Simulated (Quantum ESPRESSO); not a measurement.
# CoRh2O4: spin-resolved density of states

Where do the states of the two spins of CoRh2O4 lie?

Method: PBE with U = 3.5 eV on Co d and U = 2 eV on Rh d (ortho-atomic projectors); plane waves with GBRV 1.5 PBE potentials, no spin-orbit coupling, in Quantum ESPRESSO 7.5.

### Step 1. The structure

The structure is cubic, space group Fd-3m (No. 227). Conventional cell: a = 8.504 Å, b = 8.504 Å, c = 8.504 Å, α = 90.00°, β = 90.00°, γ = 90.00°. Co has 4 O at 1.97 Å nearest. Nearest to Rh lie 6 O at 2.05 Å. O has 1 Co at 1.97 Å and 3 Rh at 2.05 Å nearest. Farther neighbours and most contacts between anions are not listed.

The cell comes from Materials Project 2023-11-01, a database of computed structures, and need not be the stable phase.

### Step 2. Ground-state run

This state came out lowest in a comparison of starts that is told elsewhere.

Input file pw.in:

```
&CONTROL
  calculation = 'scf'
  prefix = 'pwscf'
  outdir = './tmp'
  pseudo_dir = './pseudo'
  disk_io = 'low'
/
&SYSTEM
  ibrav = 0
  celldm(1) = 8
  nat = 14
  ntyp = 4
  ecutwfc = 40
  ecutrho = 280
  nbnd = 96
  occupations = 'smearing'
  smearing = 'fd'
  degauss = 0.00146997
  nspin = 2
  starting_magnetization(1) = 0.1765
  starting_magnetization(2) = -0.1765
  starting_magnetization(3) = 0.0667
  starting_magnetization(4) = 0
/
&ELECTRONS
  conv_thr = 2.8d-08
  electron_maxstep = 150
  mixing_beta = 0.3
/
ATOMIC_SPECIES
Co1    58.9332 co_pbe_v1.2.uspp.F.UPF
Co2    58.9332 co_pbe_v1.2.uspp.F.UPF
Rh    102.9055 rh_pbe_v1.4.uspp.F.UPF
O      15.9990 o_pbe_v1.2.uspp.F.UPF
CELL_PARAMETERS alat
   0.0000000000000    1.0043401049302    1.0043401049302
   1.0043401049302    0.0000000000000    1.0043401049302
   1.0043401049302    1.0043401049302    0.0000000000000
ATOMIC_POSITIONS crystal
Co1     0.5000000000    0.5000000000    0.5000000000
Co2     0.7500000000    0.7500000000    0.7500000000
Rh      0.1250000000    0.1250000000    0.6250000000
Rh      0.1250000000    0.1250000000    0.1250000000
Rh      0.1250000000    0.6250000000    0.1250000000
Rh      0.6250000000    0.1250000000    0.1250000000
O       0.8838629600    0.3484111100    0.8838629600
O       0.8838629600    0.8838629600    0.8838629600
O       0.8838629600    0.8838629600    0.3484111100
O       0.3661370400    0.3661370300    0.9015889000
O       0.3661370300    0.9015889000    0.3661370400
O       0.3484111100    0.8838629600    0.8838629600
O       0.3661370400    0.3661370300    0.3661370400
O       0.9015889000    0.3661370400    0.3661370300
K_POINTS automatic
6 6 6 0 0 0
HUBBARD {ortho-atomic}
U Co1-3d 3.5000
U Co2-3d 3.5000
U Rh-4d 2.0000
```

Launch:

```
$ OMP_NUM_THREADS=1 mpirun -n 4 pw.x -nk 4 -in pw.in > pw.out
```

The program printed:

```text
Program PWSCF v.7.5 starts

     Message from routine setup:
     using ibrav=0 with symmetry is DISCOURAGED, use correct ibrav instead

     K-points division:     npool     =       4
     Subspace diagonalization in iterative solution of the eigenvalue problem:

     bravais-lattice index     =            0
     lattice parameter (alat)  =       8.0000  a.u.
     unit-cell volume          =    1037.3908 (a.u.)^3
     number of atoms/cell      =           14
     number of atomic types    =            4
     number of electrons       =       142.00
     number of Kohn-Sham states=           96
     kinetic-energy cutoff     =      40.0000  Ry
     charge density cutoff     =     280.0000  Ry
     scf convergence threshold =      2.8E-08
     mixing beta               =       0.3000
     number of iterations used =            8  plain     mixing
     Exchange-correlation= SLA  PW   PBE  PBE
                           (   1   4   3   4   0   0   0)
     Hubbard projectors: ortho-atomic
     Hubbard parameters of DFT+U (Dudarev formulation) in eV:
     U(Co1-3d) =  3.5000
     U(Co2-3d) =  3.5000
     U(Rh-4d) =  2.0000

     Internal variables: lda_plus_u =T, lda_plus_u_kind = 0

     Internal variables: orbital_resolved =F, hub_pot_fix =F, apply_U = F

     celldm(1)=   8.000000  celldm(2)=   0.000000  celldm(3)=   0.000000
     celldm(4)=   0.000000  celldm(5)=   0.000000  celldm(6)=   0.000000

     crystal axes: (cart. coord. in units of alat)
               a(1) = (   0.000000   1.004340   1.004340 )
               a(2) = (   1.004340   0.000000   1.004340 )
               a(3) = (   1.004340   1.004340   0.000000 )

     reciprocal axes: (cart. coord. in units 2 pi/alat)
               b(1) = ( -0.497839  0.497839  0.497839 )
               b(2) = (  0.497839 -0.497839  0.497839 )
               b(3) = (  0.497839  0.497839 -0.497839 )

     PseudoPot. # 1 for Co read from file:
     co_pbe_v1.2.uspp.F.UPF
     Pseudo is Ultrasoft + core correction, Zval = 17.0

     PseudoPot. # 2 for Co read from file:
     co_pbe_v1.2.uspp.F.UPF
     Pseudo is Ultrasoft + core correction, Zval = 17.0

     PseudoPot. # 3 for Rh read from file:
     rh_pbe_v1.4.uspp.F.UPF
     Pseudo is Ultrasoft + core correction, Zval = 15.0

     PseudoPot. # 4 for O  read from file:
     o_pbe_v1.2.uspp.F.UPF
     Pseudo is Ultrasoft + core correction, Zval =  6.0

     atomic species   valence    mass     pseudopotential
     Co1              17.00    58.93320     Co( 1.00)
     Co2              17.00    58.93320     Co( 1.00)
     Rh               15.00   102.90550     Rh( 1.00)
     O                 6.00    15.99900     O ( 1.00)

     Starting magnetic structure
     atomic species   magnetization
     Co1             0.176
     Co2            -0.176
     Rh              0.067
     O               0.000

     24 Sym. Ops. (no inversion) found

   Cartesian axes

     site n.     atom                  positions (alat units)
         1        Co1    tau(   1) = (   1.0043401   1.0043401   1.0043401  )
         2        Co2    tau(   2) = (   1.5065102   1.5065102   1.5065102  )
         3        Rh     tau(   3) = (   0.7532551   0.7532551   0.2510850  )
         4        Rh     tau(   4) = (   0.2510850   0.2510850   0.2510850  )
         5        Rh     tau(   5) = (   0.7532551   0.2510850   0.7532551  )
         6        Rh     tau(   6) = (   0.2510850   0.7532551   0.7532551  )
         7        O      tau(   7) = (   1.2376223   1.7753980   1.2376223  )
         8        O      tau(   8) = (   1.7753980   1.7753980   1.7753980  )
         9        O      tau(   9) = (   1.2376223   1.2376223   1.7753980  )
        10        O      tau(  10) = (   1.2732280   1.2732280   0.7354522  )
        11        O      tau(  11) = (   1.2732280   0.7354522   1.2732280  )
        12        O      tau(  12) = (   1.7753980   1.2376223   1.2376223  )
        13        O      tau(  13) = (   0.7354522   0.7354522   0.7354522  )
        14        O      tau(  14) = (   0.7354522   1.2732280   1.2732280  )

     number of k points=    16  Fermi-Dirac smearing, width (Ry)=  0.0015
                       cart. coord. in units 2pi/alat
        k(    1) = (   0.0000000   0.0000000   0.0000000), wk =   0.0046296
        k(    2) = (   0.0829732   0.0829732  -0.0829732), wk =   0.0370370
        k(    3) = (   0.1659464   0.1659464  -0.1659464), wk =   0.0370370
        k(    4) = (  -0.2489197  -0.2489197   0.2489197), wk =   0.0185185
        k(    5) = (   0.1659464   0.0000000  -0.0000000), wk =   0.0277778
        [... 11 further k-points ...]

     Dense  grid:    81931 G-vectors     FFT dimensions: (  64,  64,  64)

     Smooth grid:    35557 G-vectors     FFT dimensions: (  45,  45,  45)

     Check: negative core charge=   -0.000013
     Generating pointlists ...
     new r_m :   0.1921 (alat units)  1.5369 (a.u.) for type    1
     new r_m :   0.1921 (alat units)  1.5369 (a.u.) for type    2
     new r_m :   0.2001 (alat units)  1.6006 (a.u.) for type    3
     new r_m :   0.1921 (alat units)  1.5369 (a.u.) for type    4

     Initial potential from superposition of free atoms

     starting charge     137.9996, renormalised to     142.0000

[...]
Number of occupied Hubbard levels =   44.0000

     Atomic wfc used for Hubbard projectors are orthogonalized

     Starting wfcs are  106 randomized atomic wfcs

     Self-consistent Calculation

     iteration #  1     ecut=    40.00 Ry     beta= 0.30
     Davidson diagonalization with overlap
     ethr =  1.00E-02,  avg # of iterations =  3.1

     =================== HUBBARD OCCUPATIONS ===================
     ------------------------ ATOM    1 ------------------------
     Tr[ns(  1)] (up, down, total) =   4.74332  0.38321  5.12653
     Atomic magnetic moment for atom   1 =   4.36012
     [... lines left out ...]
     ------------------------ ATOM    2 ------------------------
     Tr[ns(  2)] (up, down, total) =   0.51663  4.73630  5.25293
     Atomic magnetic moment for atom   2 =  -4.21967
     [... lines left out ...]
     ------------------------ ATOM    3 ------------------------
     Tr[ns(  3)] (up, down, total) =   3.91013  3.34897  7.25910
     Atomic magnetic moment for atom   3 =   0.56115
     [... lines left out ...]
     ------------------------ ATOM    4 ------------------------
     Tr[ns(  4)] (up, down, total) =   3.91013  3.34897  7.25910
     Atomic magnetic moment for atom   4 =   0.56115
     [... lines left out ...]
     ------------------------ ATOM    5 ------------------------
     Tr[ns(  5)] (up, down, total) =   3.91013  3.34897  7.25910
     Atomic magnetic moment for atom   5 =   0.56115
     [... lines left out ...]
     ------------------------ ATOM    6 ------------------------
     Tr[ns(  6)] (up, down, total) =   3.91013  3.34897  7.25910
     Atomic magnetic moment for atom   6 =   0.56115
     [... lines left out ...]
     Number of occupied Hubbard levels =   39.4159

     negative rho (up, down):  1.170E-01 1.097E-01

     total energy              =   -1535.13072301 Ry
     estimated scf accuracy    <      13.15017544 Ry

     total magnetization       =     2.56 Bohr mag/cell
     absolute magnetization    =    11.46 Bohr mag/cell

     iteration #  2     ecut=    40.00 Ry     beta= 0.30
     Davidson diagonalization with overlap
     ethr =  9.26E-03,  avg # of iterations =  2.0

     negative rho (up, down):  1.174E-01 1.131E-01

     total energy              =   -1536.73012149 Ry
     estimated scf accuracy    <      30.60464948 Ry

     total magnetization       =     4.55 Bohr mag/cell
     absolute magnetization    =     4.93 Bohr mag/cell

     [... further iterations left out ...]

     iteration # 16     ecut=    40.00 Ry     beta= 0.30
     Davidson diagonalization with overlap
     ethr =  1.63E-10,  avg # of iterations =  2.0

     negative rho (up, down):  1.166E-01 1.166E-01

     total energy              =   -1539.26722507 Ry
     estimated scf accuracy    <       0.00000004 Ry

     total magnetization       =     0.00 Bohr mag/cell
     absolute magnetization    =     5.78 Bohr mag/cell

     iteration # 17     ecut=    40.00 Ry     beta= 0.30
     Davidson diagonalization with overlap
     ethr =  3.01E-11,  avg # of iterations =  2.0

     negative rho (up, down):  1.166E-01 1.166E-01

     Magnetic moment per site  (integrated on atomic sphere of radius R)
     atom   1 (R=0.192)  charge= 14.2465  magn=  2.4440
     atom   2 (R=0.192)  charge= 14.2465  magn= -2.4440
     atom   3 (R=0.200)  charge= 10.9802  magn=  0.0000
     atom   4 (R=0.200)  charge= 10.9802  magn=  0.0000
     atom   5 (R=0.200)  charge= 10.9802  magn=  0.0000
     atom   6 (R=0.200)  charge= 10.9802  magn=  0.0000
     atom   7 (R=0.192)  charge=  5.4247  magn= -0.0301
     atom   8 (R=0.192)  charge=  5.4247  magn= -0.0301
     atom   9 (R=0.192)  charge=  5.4247  magn= -0.0301
     atom  10 (R=0.192)  charge=  5.4247  magn=  0.0301
     atom  11 (R=0.192)  charge=  5.4247  magn=  0.0301
     atom  12 (R=0.192)  charge=  5.4247  magn= -0.0301
     atom  13 (R=0.192)  charge=  5.4247  magn=  0.0301
     atom  14 (R=0.192)  charge=  5.4247  magn=  0.0301

     End of self-consistent calculation

     =================== HUBBARD OCCUPATIONS ===================
     ------------------------ ATOM    1 ------------------------
     Tr[ns(  1)] (up, down, total) =   4.93795  2.31262  7.25057
     Atomic magnetic moment for atom   1 =   2.62533
     [... lines left out ...]
     ------------------------ ATOM    2 ------------------------
     Tr[ns(  2)] (up, down, total) =   2.31262  4.93795  7.25057
     Atomic magnetic moment for atom   2 =  -2.62532
     [... lines left out ...]
     ------------------------ ATOM    3 ------------------------
     Tr[ns(  3)] (up, down, total) =   3.76761  3.76759  7.53520
     Atomic magnetic moment for atom   3 =   0.00001
     [... lines left out ...]
     ------------------------ ATOM    4 ------------------------
     Tr[ns(  4)] (up, down, total) =   3.76761  3.76759  7.53520
     Atomic magnetic moment for atom   4 =   0.00001
     [... lines left out ...]
     ------------------------ ATOM    5 ------------------------
     Tr[ns(  5)] (up, down, total) =   3.76761  3.76759  7.53520
     Atomic magnetic moment for atom   5 =   0.00001
     [... lines left out ...]
     ------------------------ ATOM    6 ------------------------
     Tr[ns(  6)] (up, down, total) =   3.76761  3.76759  7.53520
     Atomic magnetic moment for atom   6 =   0.00001
     [... lines left out ...]
     Number of occupied Hubbard levels =   44.6419

     [... lines left out ...]
     the Fermi energy is    12.8040 ev

!    total energy              =   -1539.26722510 Ry
     estimated scf accuracy    <          5.8E-09 Ry
     smearing contrib. (-TS)   =      -0.00000000 Ry
     internal energy E=F+TS    =   -1539.26722510 Ry

     The total energy is F=E-TS. E is the sum of the following terms:
     one-electron contribution =    -661.57883850 Ry
     hartree contribution      =     423.82862835 Ry
     xc contribution           =    -243.57062369 Ry
     ewald contribution        =   -1058.35815051 Ry
     Hubbard energy            =       0.41175925 Ry

     total magnetization       =    -0.00 Bohr mag/cell
     absolute magnetization    =     5.78 Bohr mag/cell

     convergence has been achieved in  17 iterations

=------------------------------------------------------------------------------=
   JOB DONE.
=------------------------------------------------------------------------------=
```

The job ended after 1.7 min (4 MPI ranks of Intel Xeon 6975P-C (Granite Rapids), shared host; peak memory 1.2 GiB; 6.8 min of CPU time).

Spin moment in the atom's sphere by atom:

```tsv
atom	spin moment in the atom's sphere (μB)
Co1	2.44
Co2	-2.44
Rh3	0.00
Rh4	0.00
Rh5	0.00
Rh6	0.00
O7	-0.03
O8	-0.03
O9	-0.03
O10	0.03
O11	0.03
O12	-0.03
O13	0.03
O14	0.03
```

This step gave:

```
smearing term TS       : 1.66e-15 eV
magnetization          : 0 μB
absolute magnetization : 5.776 μB
final state            : antiferromagnetic
```

The typed signs were not kept.

(Part 1 of 2 ends here.)

[Logs and program files are shortened in this print: banners, set-up blocks, solver, clock and traceback lines can be left out without a mark of their own.]

[Logs are printed without paths, hosts, clocks, repeated set-up lines and the standing remarks that a program may print on its own settings, such as how far it seeks lower states.]

[Hosts, paths, dates, database ids (printed as entryN), source tags and the programs' standing remarks are cut or masked in the printed files.]

[Where a cell is said to come from a database of computed structures, the database is the Materials Project.]
